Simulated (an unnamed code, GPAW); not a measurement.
**CuSe (model structure) sheet: optical absorption**

Aim: how much light one layer of CuSe (model structure) absorbs, and at which energies. The cell was made here by substitution or stacking, whether or not such a phase is known. The cell is first relaxed with the unnamed code.

Calculated with GPAW 26.7.0; DFT, revPBE, plane-wave PAW (GPAW data sets), scalar-relativistic, RPA, optical limit.

Most raw output is cut from this account.

## Step 1: The starting structure

The cell holds 4 atoms: 2 Se and 2 Cu. Cell: a = 3.846 Å, b = 2.966 Å, c = 31.089 Å, α = 90.0°, β = 90.0°, γ = 90.0°. All Te replaced by Se in a single layer of CuTe. Vacuum lies along c. The height across the vacuum is the one that the program set for its solve, not the one typed.

## Step 2: Relaxation

Spectra hang on bond lengths, so the cell is first brought to its minimum.

This step: DFT, revPBE, plane-wave PAW, default files, scalar-relativistic, relaxation (unnamed code).

input.yaml

```yaml
crystal:
  lattice:
    - [3.84648, 0.0, 0.0]
    - [0.0, 2.9657, 0.0]
    - [0.0, 0.0, 19.8772744]
  atoms:
    - { symbol: Se, position: [0.0, 0.0, 0.40832149] }
    - { symbol: Se, position: [0.5, 0.5, 0.59167851] }
    - { symbol: Cu, position: [0.5, 0.0, 0.48444064] }
    - { symbol: Cu, position: [0.0, 0.5, 0.51555936] }
  periodic: [true, true, false]
kpoints:
  mp_grid: { grid: [6, 8, 1] }
scf:
  occupations: { method: fermi_dirac, width: 0.05 }
hamiltonian:
  xc: revpbe
output:
  forces: true
  stress: true
  write_density: true
  write_potential: true
  elf: true
  volumetric_format: npy
relax:
  f_tol: 0.02
  max_steps: 50
  cell: {}
```

Run with:

```bash
$ dft run input.yaml --threads 1 --pin off --max-ram 4096MiB --backend cpu --events-out ev --progress --plain --runs-dir out
```

The job ended after 2 min (1 thread of Arm Neoverse V2, shared host; peak memory 0.64 GiB).

With the open boundary the program solves in a cell lengthened to 31.1 Å along the normal; volumes below are of that cell.

The steps of the relaxation:

```csv
step,energy less that of the first step (eV),largest force component (eV/Å),volume (Å³)
1,0.0000,0.3700,354.65
2,-0.0496,0.2961,358.79
3,-0.0923,0.0909,362.10
4,-0.0948,0.0466,362.66
5,-0.0959,0.0143,361.91
6,-0.0964,0.0025,360.08
7*,-0.0968,0.0026,360.08
```

Relaxation steps marked * repeat the geometry before them on a plane-wave basis chosen anew for their cell, so energy and pressure can jump there.

The run keeps the 8 symmetry operations that it works with, so distortions that break them were not tested.

```csv
cell as run,before,after,change
a (Å),3.846,3.999,+4.0 %
b (Å),2.966,2.896,-2.3 %
```

The atoms that moved most (Å, along periodic axes as changes of fractional coordinates times the final cell, across vacuum about the mean position):

```csv
atom,dx,dy,dz,length
Cu3,0.000,0.000,-0.131,0.131
Cu4,0.000,0.000,0.131,0.131
Se2,0.000,0.000,0.013,0.013
Se1,0.000,0.000,-0.013,0.013
```

The relaxed structure:

```xyz
4
Lattice="3.9987 0.0000 0.0000 0.0000 2.8965 0.0000 0.0000 0.0000 31.0893" Properties=species:S:1:pos:R:3
Se    0.0000    0.0000    8.1037
Se    1.9994    1.4482   11.7735
Cu    1.9994    0.0000    9.4986
Cu    0.0000    1.4482   10.3787
```

The relaxation ends with a largest force component of 0.0026 eV/Å.

## Step 3: Ground state

First the ground state: is it a metal or has it a gap?

This step: DFT, revPBE, plane-wave PAW (GPAW data sets), scalar-relativistic, ground state (GPAW 26.7.0).

The cell differs from the one that the last finished run ended in (c 31.089 → 19.877 Å).

gs.py

```python
from ase import Atoms
from ase.dft.bandgap import bandgap
from gpaw import GPAW, PW, FermiDirac

atoms = Atoms(['Se', 'Se', 'Cu', 'Cu'],
              cell=[[3.998712986700, 0.000000000000, 0.000000000000],
                    [0.000000000000, 2.896465564900, 0.000000000000],
                    [0.000000000000, 0.000000000000, 19.877274400000]],
              scaled_positions=[[0.000000000000, 0.000000000000, 0.407689071900],
                                [0.500000000000, 0.500000000000, 0.592310928100],
                                [0.500000000000, 0.000000000000, 0.477862502100],
                                [0.000000000000, 0.500000000000, 0.522137497900]],
              pbc=[True, True, False])
atoms.calc = GPAW(mode=PW(450), xc='revPBE', kpts={'size': (6, 8, 1), 'gamma': True},
                  occupations=FermiDirac(0.05), maxiter=150, txt='gs.txt')
print('energy (eV)', atoms.get_potential_energy())
print('Fermi level (eV)', atoms.calc.get_fermi_level())
print('valence electrons', atoms.calc.get_number_of_electrons())
print('gap (eV)', bandgap(atoms.calc, output=None)[0])
print('direct gap (eV)', bandgap(atoms.calc, direct=True, output=None)[0])
atoms.calc.write('gs.gpw')
```

Run with:

```bash
$ OMP_NUM_THREADS=1 python gs.py
```

Read-outs, printed or worked out from the files:

| Item | Value |
| --- | --- |
| energy | -13.24 eV |
| Fermi energy | -1.480 eV |
| electrons | 34 |

There are states at the Fermi level within the smearing, so the occupations stay smeared and the carriers get a Drude term.

## Step 4: Bands for the response

The response needs many more empty bands than the density does.

This step: DFT, revPBE, plane-wave PAW (GPAW data sets), scalar-relativistic, bands at fixed density (GPAW 26.7.0).

nscf.py

```python
from ase.dft.bandgap import bandgap
from gpaw import GPAW, FermiDirac

calc = GPAW('gs.gpw').fixed_density(kpts={'size': (20, 26, 1), 'gamma': True}, nbands=65, convergence={'bands': 59},
                                    occupations=FermiDirac(0.05), txt='nscf.txt')
print('gap (eV)', bandgap(calc, output=None)[0])
print('direct gap (eV)', bandgap(calc, direct=True, output=None)[0])
print('top band over the Fermi level (eV)', min(calc.get_eigenvalues(kpt=k)[58] for k in range(len(calc.get_ibz_k_points()))) - calc.get_fermi_level())
calc.write('full.gpw', mode='all')
```

Run with:

```bash
$ OMP_NUM_THREADS=1 python nscf.py
```

## Step 5: Dielectric function, RPA

Local fields let the induced charge screen the field inside the cell, which as a rule lowers ε, most along directions where the density is uneven.

This step: DFT, revPBE, plane-wave PAW (GPAW data sets), scalar-relativistic, RPA, optical limit (GPAW 26.7.0).

df.py

```python
from gpaw.response.df import DielectricFunction

df = DielectricFunction('full.gpw', frequencies={'type': 'nonlinear', 'domega0': 0.03, 'omega2': 8},
                        ecut=50,
                        eta=0.2,
                        nbands=59,
                        truncation='2D',
                        rate=0.2,
                        txt='df.txt')
for direction in ['x', 'y', 'z']:
    df.get_polarizability(xc='RPA', direction=direction, filename=f'df_{direction}.csv')
```

Run with:

```bash
$ OMP_NUM_THREADS=1 python df.py
```

Numbers from this step:

```
strongest absorbance peak : 7.258 eV
peak absorbance           : 14.21 %
```

The absorbance of the free sheet by photon energy; read off at these points:

```csv
photon energy (eV),E ∥ x (%),E ∥ y (%)
1.00,2.80,10.1
1.50,2.07,6.02
2.00,3.10,4.23
2.10,3.16,4.04
2.50,2.58,4.17
3.00,1.99,7.76
3.50,2.21,10.0
4.00,4.31,10.3
4.29,7.07,11.1
4.50,8.28,9.89
5.00,12.8,6.28
5.50,11.5,8.56
5.82,12.2,10.1
6.00,12.1,9.26
6.50,12.6,6.56
7.00,13.5,7.89
7.27,14.2,7.32
7.50,12.6,7.15
8.00,8.73,6.66
8.50,8.75,5.55
9.00,8.08,5.12
9.50,6.84,4.22
10.00,7.17,4.21
10.50,7.09,4.69
11.00,6.82,4.69
11.50,6.18,4.30
12.00,5.83,4.56
12.50,5.82,4.66
13.00,5.83,4.63
13.50,5.59,4.49
14.00,5.28,5.00
14.50,5.29,4.56
15.00,4.85,3.98
15.50,4.74,4.13
16.00,4.27,3.97
16.50,4.14,3.88
17.00,3.96,4.11
17.50,4.10,5.14
18.00,3.98,4.69
```

The Im polarisability per area by photon energy; read off at these points:

```csv
photon energy (eV),E ∥ x (Å),E ∥ y (Å),E ∥ z (Å)
1.00,4.53,18.0,0.00910
1.50,2.21,6.74,0.00607
2.00,2.51,3.48,0.00635
2.50,1.66,2.73,0.0111
3.00,1.07,4.41,0.0320
3.22,1.01,5.53,0.0511
3.50,1.01,5.01,0.0567
4.00,1.77,4.55,0.0514
4.50,3.16,3.85,0.0524
5.00,4.63,2.11,0.0776
5.50,3.72,2.68,0.100
5.77,3.77,3.05,0.115
6.00,3.61,2.68,0.110
6.50,3.49,1.70,0.0888
7.00,3.52,1.93,0.0725
7.50,3.03,1.62,0.0683
8.00,1.88,1.40,0.0848
8.50,1.78,1.09,0.100
9.00,1.54,0.944,0.124
9.50,1.22,0.729,0.160
10.00,1.21,0.692,0.190
10.50,1.14,0.737,0.199
11.00,1.05,0.704,0.221
11.50,0.902,0.614,0.236
12.00,0.811,0.626,0.268
12.50,0.778,0.615,0.306
13.00,0.750,0.587,0.326
13.50,0.690,0.548,0.354
14.00,0.626,0.591,0.357
14.50,0.606,0.518,0.383
15.00,0.534,0.434,0.408
15.50,0.505,0.436,0.469
16.00,0.438,0.406,0.495
16.50,0.411,0.385,0.550
17.00,0.382,0.396,0.605
17.50,0.384,0.487,0.622
18.00,0.362,0.430,0.659
```

Table of Re polarisability per area by photon energy:

```csv
photon energy (eV),E ∥ x (Å),E ∥ y (Å),E ∥ z (Å)
1,-5.53,-31.4,0.455
2,0.525,-6.62,0.466
3,1.32,0.226,0.498
4,3.32,-1.70,0.476
5,1.65,-2.00,0.507
6,0.333,-1.98,0.460
7,-0.343,-1.33,0.471
8,-1.39,-1.48,0.523
9,-1.08,-1.23,0.562
10,-0.784,-0.865,0.560
11,-0.857,-0.759,0.571
12,-0.763,-0.629,0.592
13,-0.681,-0.607,0.575
14,-0.635,-0.546,0.566
15,-0.604,-0.558,0.602
16,-0.575,-0.493,0.595
17,-0.507,-0.392,0.565
18,-0.497,-0.521,0.514
```

The most distinct maxima of the absorbance of the free sheet (E ∥ x) lie at 4.98 and 7.27 eV, the highest at 7.27 eV. The Im polarisability per area (E ∥ x) has a distinct peak at 4.98 eV.

## Step 6: What came out

```yaml
strongest_absorbance_peak: 7.26 eV
peak_absorbance: 14.2 %
```

**Reading.** At this level (revPBE, RPA) the CuSe sheet is metallic or nearly so and absorbs 3.0 % of green light at normal incidence (E ∥ x). In the base run the highest peak of the absorbance, the carriers’ rise at the lowest energies apart, is 14.2 % of normally incident light, at 7.26 eV (E ∥ x, up to 18 eV). The carriers' damping of 0.2 eV is typed, not computed; it shapes the response at the lowest energies. The run has no spin polarisation; magnetic order or correlation, untested here, could change the spectrum. The sum runs over mesh points, so small or evenly spaced maxima can still be ripples of the mesh. The curves end at 18 eV, about where the summed bands run out. GPAW gives the polarisability directly, with the Coulomb interaction cut off across the sheet. In this version of GPAW the matrix elements of the optical limit are incomplete, which can lower ε − 1 by up to a tenth where first-row anions or d states rule, and shift it by more in d metals. GPAW's carrier term has the form −ωp²/(ω + i·rate)², which damps like twice the rate and fails at low energy, so the curves leave the lowest energies out.

[Machine, clock and banner lines and Python warnings are left out of the logs.]

[Logs are printed without paths, hosts, clocks, repeated set-up lines and the standing remarks that a program may print on its own settings, such as how far it seeks lower states.]

[Hosts, paths, dates, database ids (printed as entryN), source tags and the programs' standing remarks are cut or masked in the printed files.]
